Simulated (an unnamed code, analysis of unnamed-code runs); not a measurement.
# V_S in MgS (Fm-3m), charge +1

One charge state (+1) of a vacancy in MgS (Fm-3m), run in a cell of 54 host atoms with 1 S taken out.

Program: the unnamed code. Level of theory: plane-wave PAW DFT, PBEsol; relaxation and single points of a defect supercell at fixed charge in a uniform background. Results are calculated unless marked as measured.

## Step 1: The starting structure

The cell holds 53 atoms: 27 Mg and 26 S. Its edges and angles: a = 10.992 Å, b = 10.992 Å, c = 10.992 Å, α = 60.0°, β = 60.0°, γ = 60.0°. It derives from MgS (space group Fm-3m). Nearest the centre at fractional (0.500, 0.500, 0.500): Mg46 at 2.59 Å, Mg50 at 2.59 Å, Mg34 at 2.59 Å, Mg28 at 2.59 Å, Mg44 at 2.59 Å, Mg32 at 2.59 Å, S26 at 3.66 Å, S24 at 3.66 Å. The cell carries charge +1.

Structure file:

```xyz
53
Lattice="0.0000 7.7729 7.7729 7.7729 0.0000 7.7729 7.7729 7.7729 0.0000" Properties=species:S:1:pos:R:3 pbc="T T T"
Mg    0.0000    0.0000    0.0000
S     2.5910    2.5910    2.5910
Mg    2.5910    2.5910    0.0000
S     5.1819    5.1819    2.5910
Mg    5.1819    5.1819    0.0000
S     7.7729    7.7729    2.5910
Mg    2.5910    0.0000    2.5910
S     5.1819    2.5910    5.1819
Mg    5.1819    2.5910    2.5910
S     7.7729    5.1819    5.1819
Mg    7.7729    5.1819    2.5910
S    10.3638    7.7729    5.1819
Mg    5.1819    0.0000    5.1819
S     7.7729    2.5910    7.7729
Mg    7.7729    2.5910    5.1819
S    10.3638    5.1819    7.7729
Mg   10.3638    5.1819    5.1819
S    12.9548    7.7729    7.7729
Mg    0.0000    2.5910    2.5910
S     2.5910    5.1819    5.1819
Mg    2.5910    5.1819    2.5910
S     5.1819    7.7729    5.1819
Mg    5.1819    7.7729    2.5910
S     7.7729   10.3638    5.1819
Mg    2.5910    2.5910    5.1819
S     5.1819    5.1819    7.7729
Mg    5.1819    5.1819    5.1819
Mg    7.7729    7.7729    5.1819
S    10.3638   10.3638    7.7729
Mg    5.1819    2.5910    7.7729
S     7.7729    5.1819   10.3638
Mg    7.7729    5.1819    7.7729
S    10.3638    7.7729   10.3638
Mg   10.3638    7.7729    7.7729
S    12.9548   10.3638   10.3638
Mg    0.0000    5.1819    5.1819
S     2.5910    7.7729    7.7729
Mg    2.5910    7.7729    5.1819
S     5.1819   10.3638    7.7729
Mg    5.1819   10.3638    5.1819
S     7.7729   12.9548    7.7729
Mg    2.5910    5.1819    7.7729
S     5.1819    7.7729   10.3638
Mg    5.1819    7.7729    7.7729
S     7.7729   10.3638   10.3638
Mg    7.7729   10.3638    7.7729
S    10.3638   12.9548   10.3638
Mg    5.1819    5.1819   10.3638
S     7.7729    7.7729   12.9548
Mg    7.7729    7.7729   10.3638
S    10.3638   10.3638   12.9548
Mg   10.3638   10.3638   10.3638
S    12.9548   12.9548   12.9548
```

Screening for the image-charge correction: ε∞ = 5.53, ε0 = 14.81, from a response run on this crystal (DFPT, PBEsol) at that run's own cell.

The cell's shortest repeat is 11.0 Å.

The total moment is held at 1 μB.

## Step 2: Relaxing the atoms, PBEsol

Each atom starts 0.05 Å or so off its site in a random direction: a symmetric start keeps its symmetry, and would miss off-centre moves and Jahn–Teller distortions. Forces are taken at the zone centre alone. The cell holds 1 electron fewer than the neutral one, with a uniform background that keeps it neutral on the whole. The electron count is odd, so at least one spin is unpaired; this run locks the moment at 1 μB.

qp1_M1.relax_smeared/input.yaml

```yaml
crystal:
  lattice:
    - [0.0, 2.59095128, 2.59095128]
    - [2.59095128, 0.0, 2.59095128]
    - [2.59095128, 2.59095128, 0.0]
  atoms:
    - { symbol: Mg, position: [0.0, 0.0, 0.0] }
    - { symbol: S, position: [0.5, 0.5, 0.5] }
  supercell: [3, 3, 3]
  defects: [{ vacancy: 27 }]
total_charge: 1
basis:
  ecutwfc: 700
  xc_grid: 2
hamiltonian:
  xc: pbesol
kpoints:
  mp_grid: { grid: [1, 1, 1] }
magnetization:
  spin_polarized: true
  initial_magnetization: 1
  spin_locking: { lock_magnetization: hard }
scf:
  occupations: { method: fermi_dirac, width: 0.01 }
  max_iter: 60
output:
  forces: true
  charged_corrections: { epsilon: 5.53, static_epsilon: 14.81 }
relax:
  f_tol: 0.01
  max_steps: 80
  random_displacement: { amplitude: 0.05, seed: 7 }
checkpoint:
  write: "../qp1_M1.relax_smeared.run"
  compress: false
  write_wavefunctions: true
  write_every: 100000
```

Launch:

```console
dft run input.yaml --threads 4 --pin off --max-ram 7536MiB --backend cpu --events-out ev --progress --plain --runs-dir out
```

Numbers of over 12 decimals in the logs are rounded to 6 here.

What it wrote:

```text
[... repeated set-up lines and file paths are left out, and long positions are rounded to six places ...]
Engine: dft, x86_64-unknown-linux-gnu
Pseudopotentials: kind: paw
Pseudopotential: Mg, paw, valence charge 10, recommended cutoff 420 eV (normal), Mg.paw
Pseudopotential: S, paw, valence charge 6, recommended cutoff 420 eV (normal), S.paw
Functional definition: PBEsol
  exchange = pbesol_x
  correlation = pbesol_c
Crystal: 53 atoms, lattice volume = 939.229 Å³
Basis set: ecut = 700 eV, 39597 PW (Γ), exchange–correlation on 192×192×192 points (8 copies of the dense FFT grid, shifted against one another)
Bands: 266, of which v1, the nominal top of the filled ones, is band 213 counted from 1 (212 counted from 0)
Symmetry: 1 space group operations
k-points: 1
Non-local potential: Mg, projectors of the file, l = 0: 3, l = 1: 2, l = 2: 1
Non-local potential: S, projectors of the file, l = 0: 2, l = 1: 2, l = 2: 2
PAW form: soft (Blöchl's): semilocal exchange-correlation on the pseudo side does not see the compensation charge
PAW frozen core: Mg, regenerated for the run's functional, and the local potential with it (the file was generated under x = pbe(κ = 0.804, μ = 0.219515), c = pbe(β = 0.066725))
PAW frozen core: S, regenerated for the run's functional, and the local potential with it (the file was generated under x = pbe(κ = 0.804, μ = 0.219515), c = pbe(β = 0.066725))
PAW one-centre angular grid: Mg, 110 points (default); XC on 64 Gauss nodes
PAW one-centre angular grid: S, 110 points (default); XC on 64 Gauss nodes
Initial density: superposition of atomic densities (chi_scale 0.1, normalization cell, long waves kept (reshape's long-wave potential 0.16 eV rms))
Starting moments: Σ|m| = 1 μB on 53 of 53 sites
Initial wavefunctions: pseudopotential atomic-orbital guess
Functional: x = pbesol(κ = 0.804, μ = 0.123457), c = pbesol(β = 0.046)
iter 1 solved again at ethr=2.27e-3 eV; its pass at ethr=3.10e-3 eV (dr2=9.66e0 eV) is discarded
SCF iter   1: F=—  HF=-74711.726225 eV  |F-HF|=—  |Δ(HF+E_count)|=         —  Δρ=2.06e-2 (↑1.80e-2 ↓2.06e-2)  dr2=9.68e0  dr2_m=4.51e-2  M=1.000 μB ∫|m|=1.018 μB  β_m=0.30  ethr=2.27e-3  ⟨swp⟩=18.0  Hψ=4142  notcnv=0  defer=2
preconditioner: auto → Resta (q_TF=auto, 2.391 Å⁻¹)  ε∞=4.1  [insulator: Δε(μ)=1.026 eV  Ē_g=9.894 eV  σ=0.010 eV  W_gap=1.00  n_scr=180 (ndim 8)  ℏωp=17.5 eV  f_vac=0.000  D(μ)=0.00/eV (n_scr^D=0)  ε∞_Penn≈4.1]
spin=Collinear: Resta preconditioning applied to the charge; magnetization (m = ρ↑ − ρ↓) channel mixes plain (no charge-response kernel on spin).
SCF iter   2: F=—  HF=-74710.625345 eV  |F-HF|=—  |Δ(HF+E_count)|=    1.10e0  Δρ=1.45e-2 (↑1.27e-2 ↓1.45e-2)  dr2=4.87e0  dr2_m=2.45e-2  M=1.000 μB ∫|m|=1.021 μB  β_m=0.64  ethr=2.27e-3  ⟨swp⟩=3.0  Hψ=644  notcnv=0
SCF iter   3: F=—  HF=-74710.411698 eV  |F-HF|=—  |Δ(HF+E_count)|=   2.14e-1  Δρ=1.82e-3 (↑1.75e-3 ↓1.82e-3)  dr2=9.61e-2  dr2_m=4.40e-4  M=1.000 μB ∫|m|=1.067 μB  β_m=0.77  ethr=1.15e-3  ⟨swp⟩=4.0  Hψ=948  notcnv=0  defer=51
SCF iter   4: F=—  HF=-74710.462983 eV  |F-HF|=—  |Δ(HF+E_count)|=   5.13e-2  Δρ=3.44e-4 (↑2.67e-4 ↓3.44e-4)  dr2=2.26e-3  dr2_m=4.96e-5  M=1.000 μB ∫|m|=1.070 μB  β_m=0.89  ethr=2.26e-5  ⟨swp⟩=2.5  Hψ=791  notcnv=0  defer=95
SCF iter   5: F=—  HF=-74710.464350 eV  |F-HF|=—  |Δ(HF+E_count)|=   1.37e-3  Δρ=6.43e-5 (↑6.06e-5 ↓6.43e-5)  dr2=1.89e-4  dr2_m=3.11e-7  M=1.000 μB ∫|m|=1.069 μB  β_m=0.92  ethr=5.31e-7  ⟨swp⟩=2.0  Hψ=656  notcnv=0  defer=95
SCF iter   6: F=—  HF=-74710.464402 eV  |F-HF|=—  |Δ(HF+E_count)|=   5.18e-5  Δρ=1.60e-5 (↑1.40e-5 ↓1.60e-5)  dr2=1.17e-5  dr2_m=6.79e-8  M=1.000 μB ∫|m|=1.069 μB  β_m=0.96  ethr=4.45e-8  ⟨swp⟩=2.5  Hψ=746  notcnv=0  defer=95
SCF iter   7: F=-74710.464404 eV  HF=-74710.464405 eV  |F-HF|=2.03e-7  |Δ(HF+E_count)|=   2.60e-6  Δρ=3.91e-6 (↑3.36e-6 ↓3.91e-6)  dr2=9.23e-7  dr2_m=4.15e-9  M=1.000 μB ∫|m|=1.069 μB  ethr=5.88e-10  ⟨swp⟩=4.0  Hψ=1392  notcnv=0
SCF 1 converged in 7 iterations: F = -74710.464404 eV  dr2 = 9.23e-7
  greatest PAW one-centre occupation: 1.000 electrons in one spin orbital (limit 2), on the Mg atom at site 27 (counted from 0), in its partial waves of l = 0
relax step   1: F+E_penalty+E_count = -74710.46440433 eV  Δ(F+E_penalty+E_count) = +0.000e0 eV  max|allowed force component| = 8.305e-1 eV/Å  Δτ_max = 0.0000 Å  (7 SCF iters, dr2 threshold 2.50e-6 eV, accepted)
[... the SCF cycles and remarks between the steps are left out from here to the last step ...]
relax step   2: F+E_penalty+E_count = -74711.01845769 eV  Δ(F+E_penalty+E_count) = -5.541e-1 eV  max|allowed force component| = 3.015e-1 eV/Å  Δτ_max = 0.1949 Å  (5 SCF iters, dr2 threshold 4.31e-5 eV, accepted)
relax step   3: F+E_penalty+E_count = -74711.15286834 eV  Δ(F+E_penalty+E_count) = -1.344e-1 eV  max|allowed force component| = 7.226e-3 eV/Å  Δτ_max = 0.0575 Å  (6 SCF iters, dr2 threshold 5.68e-6 eV, accepted)
iter 1 solved again at ethr=7.85e-11 eV; its pass at ethr=3.10e-3 eV (dr2=3.34e-7 eV) is discarded
SCF iter   1: F=—  HF=-74711.152869 eV  |F-HF|=—  |Δ(HF+E_count)|=         —  Δρ=2.22e-6 (↑2.07e-6 ↓2.22e-6)  dr2=3.34e-7  dr2_m=7.82e-10  M=1.000 μB ∫|m|=1.076 μB  β_m=0.30  ethr=7.85e-11  ⟨swp⟩=1.0  Hψ=1476  notcnv=0  defer=92
SCF iter   2: F=—  HF=-74711.152868 eV  |F-HF|=—  |Δ(HF+E_count)|=   2.92e-8  Δρ=1.67e-6 (↑1.54e-6 ↓1.67e-6)  dr2=1.94e-7  dr2_m=5.11e-10  M=1.000 μB ∫|m|=1.076 μB  β_m=0.65  ethr=7.85e-11  ⟨swp⟩=1.5  Hψ=441  notcnv=0  defer=92
SCF iter   3: F=-74711.152868 eV  HF=-74711.152868 eV  |F-HF|=5.70e-9  |Δ(HF+E_count)|=   3.68e-8  Δρ=3.24e-7 (↑2.90e-7 ↓3.24e-7)  dr2=1.10e-8  dr2_m=2.78e-11  M=1.000 μB ∫|m|=1.076 μB  ethr=2.35e-11  ⟨swp⟩=2.0  Hψ=1431  notcnv=0
SCF 4 converged in 3 iterations: F = -74711.152868 eV  dr2 = 1.10e-8
relax step   4: F+E_penalty+E_count = -74711.15286843 eV  Δ(F+E_penalty+E_count) = -9.150e-8 eV  max|allowed force component| = 7.264e-3 eV/Å  Δτ_max = 0.0000 Å  (3 SCF iters, accepted)
NSCF: frozen V_eff on 1 k-points
the band table was solved once a step of the walk had ended and its energy, with any forces and stress, was formed, with the checks that follow a solve (2171 applications of the Hamiltonian). They found nothing against the state; [...]
SCF converged after 3 iterations
Magnetization: 1.0000 μB (213.0000 up, 212.0000 down)
Absolute magnetization: 1.0762 μB (∫|ρ↑−ρ↓|, with the PAW one-centre terms)
Spin contamination: 0.0033 ħ² per cell (⟨S²⟩ above its minimum at these occupations)
Per-site moments (μB) at R_I (Å): [(-2.485327663289021e-5, 1.058519), (0.000530962, 1.067127), (0.00309592, 1.066935), [... 50 left out ...]
Free energy (F): -74711.152868 eV
Harris-Foulkes:  -74711.152868 eV  (|F-HF|=5.70e-9)
Internal energy: -74711.152868 eV  (E = F + TS)
E sigma→0 (E₀):  -74711.152868 eV
Fermi energy:    7.782997 (↑ 8.701163, ↓ 7.281522) eV
--- Per-component energies (eV) ---
  E_band       = -8958.388874
  E_kinetic    = 4902.751157
  E_local      = -45376.602160  (includes V_loc(G=0)·N_el)
  E_nonlocal   = 3321.381357
  E_hartree    = 16194.779837
  E_xc         = -3311.135208
  E_vxc        = -3325.963973  (∫ρ·V_xc dr)
  E_paw        = -22791.333816  (= ΣΔE_a)
  E_vpaw       = -869.512700  (= ΣTr[D̂ρ^β])
  E_aug_tail   = -0.000032  (compensation charges beyond the density's cutoff)
  E_ewald      = -27654.193966
  E_core_change = 3.199963  (= ΣΔE_core)
  E_smearing   = -0.000000  (= −TS)
  E_closure    = -0.000000  (closes the sum)
  E_deformation_potential = 13.416468  (in the stress; not in F)
  Σ components = -74711.152868   (vs F -74711.152868, Δ=0.00e0)
--- Forces (eV/Å), atoms counted from 1 ---
  atom   1  Mg     0.00090910     0.00063458     0.00126281
  atom   2  S      0.00046032    -0.00094145     0.00131146
  [... 25 atoms left out ...]
  atom  28  Mg    -0.00078734    -0.00141168    -0.00726366
  [... 2 atoms left out ...]
  atom  31  S     -0.00043989    -0.00302378     0.00002606
  atom  32  Mg    -0.00251623    -0.00615020    -0.00010621
  [... 1 atom left out ...]
  atom  34  Mg     0.00694743    -0.00105214    -0.00057313
  [... 4 atoms left out ...]
  atom  39  S     -0.00341347    -0.00177124     0.00241131
  [... 3 atoms left out ...]
  atom  43  S     -0.00063614    -0.00040656     0.00412270
  atom  44  Mg    -0.00601059     0.00020937    -0.00185743
  atom  45  S      0.00169265     0.00202907     0.00506661
  atom  46  Mg    -0.00034927     0.00534723    -0.00344475
  [... 3 atoms left out ...]
  atom  50  Mg     0.00017923     0.00054663     0.00490018
  [... 3 atoms left out ...]
  max |Σ_I F_I| component: 1.61e-5 eV/Å
--- Charged-cell corrections in eV (Makov–Payne, q = +1.000 e, ε = 14.810) ---
  F (periodic)     = -74711.152868  (uncorrected; the corrections below are reported, never added to it)
  E_corr1          = +0.143378  (monopole, q²α_M/2εL)
  F Makov-Payne    = -74711.009490  (F + E_corr1; no measured alignment; for a localised charge, not one spread in a band: unchecked)
  no potential alignment in this run, which stands beside a crystal: run the host's input off dft write-host-input, and read the two finished runs by dft place-levels (neither reads a slab, a wire or a sheet, whose cell leaves a vacuum)
--- Band table (eV) ---
  k-point 0 ↑: bands = ["-68.1422", "-68.1413", "-68.1410", "-68.1408", [... 258 left out ...] "13.6549", "13.7823", "13.7834", "13.9296"]
  k-point 0 ↓: bands = ["-68.1354", "-68.1346", "-68.1342", "-68.1340", [... 258 left out ...] "13.6727", "13.8234", "13.8245", "13.9327"]
--- Relaxed structure (4 steps of the walk, 4 accepted, 0 SCFs on fresh bases) ---
  F+E_penalty+E_count = -74711.15286843 eV   max|allowed force component| = 7.264e-3 eV/Å
  atoms:
    - { symbol: Mg, position: [-0.000789, 0.000514, 2.4640037581206926e-5] }
    - { symbol: S, position: [0.165666, 0.166903, 0.166685] }
    [... 25 atoms left out ...]
    - { symbol: Mg, position: [0.325373, 0.326670, 0.673914] }
    [... 2 atoms left out ...]
    - { symbol: S, position: [0.499242, 0.830283, 0.170342] }
    - { symbol: Mg, position: [0.325307, 0.674399, 0.326223] }
    [... 1 atom left out ...]
    - { symbol: Mg, position: [0.325363, 0.674333, 0.673921] }
    [... 4 atoms left out ...]
    - { symbol: S, position: [0.828993, 0.170575, 0.500246] }
    [... 3 atoms left out ...]
    - { symbol: S, position: [0.828915, 0.500384, 0.170427] }
    - { symbol: Mg, position: [0.673092, 0.326640, 0.326214] }
    - { symbol: S, position: [0.828872, 0.500456, 0.500101] }
    - { symbol: Mg, position: [0.673067, 0.326668, 0.673919] }
    [... 3 atoms left out ...]
    - { symbol: Mg, position: [0.673100, 0.674395, 0.326161] }
    [... 3 atoms left out ...]
```

The job ended after 2.9 min (4 threads of AMD EPYC 7R43, shared host; peak memory 3.3 GiB; 11 min of CPU time).

Step by step:

| step | energy less that of the first step (eV) | largest force component (eV/Å) |
| --- | --- | --- |
| 1 | 0.0000 | 0.8305 |
| 2 | -0.5541 | 0.3015 |
| 3 | -0.6885 | 0.0072 |
| 4 | -0.6885 | 0.0073 |

The atoms that moved most (Å, from the sites as typed, ahead of the random displacement, the mean shift of all atoms taken out):

| atom | dx | dy | dz | length |
| --- | --- | --- | --- | --- |
| Mg50 | 0.000 | 0.000 | 0.112 | 0.112 |
| Mg32 | 0.000 | -0.112 | 0.000 | 0.112 |
| Mg44 | -0.112 | 0.000 | 0.000 | 0.112 |
| Mg46 | 0.000 | 0.112 | 0.000 | 0.112 |
| Mg34 | 0.111 | 0.000 | 0.000 | 0.111 |
| Mg28 | 0.000 | 0.000 | -0.111 | 0.111 |
| S16 | -0.029 | 0.029 | 0.000 | 0.041 |
| S29 | -0.028 | -0.029 | -0.001 | 0.041 |

The largest force component ends at 0.0073 eV/Å, within the tolerance of 0.01 eV/Å. The energy fell by 0.69 eV, counted from the randomly displaced start.

Neighbours of the ideal centre at the end:

| atom | distance (Å) |
| --- | --- |
| Mg46 | 2.697 |
| Mg44 | 2.698 |
| Mg50 | 2.701 |
| Mg28 | 2.705 |
| Mg34 | 2.707 |
| Mg32 | 2.709 |
| S45 | 3.618 |
| S39 | 3.619 |
| S43 | 3.619 |
| S29 | 3.623 |
| S22 | 3.623 |
| S24 | 3.623 |
| S26 | 3.626 |
| S33 | 3.627 |
| S31 | 3.627 |
| S16 | 3.630 |

(Continued in part 2 of 2.)

[Logs are printed without paths, hosts, clocks, repeated set-up lines and the standing remarks that a program may print on its own settings, such as how far it seeks lower states.]

[Hosts, paths, dates, database ids (printed as entryN), source tags and the programs' standing remarks are cut or masked in the printed files.]

[A defect's name tells the site on which it was built; relaxed atoms can leave that site.]

[For some hosts the program warned that the k-mesh of the response run may be too coarse for force constants and the static dielectric constant; such warnings are not shown here.]
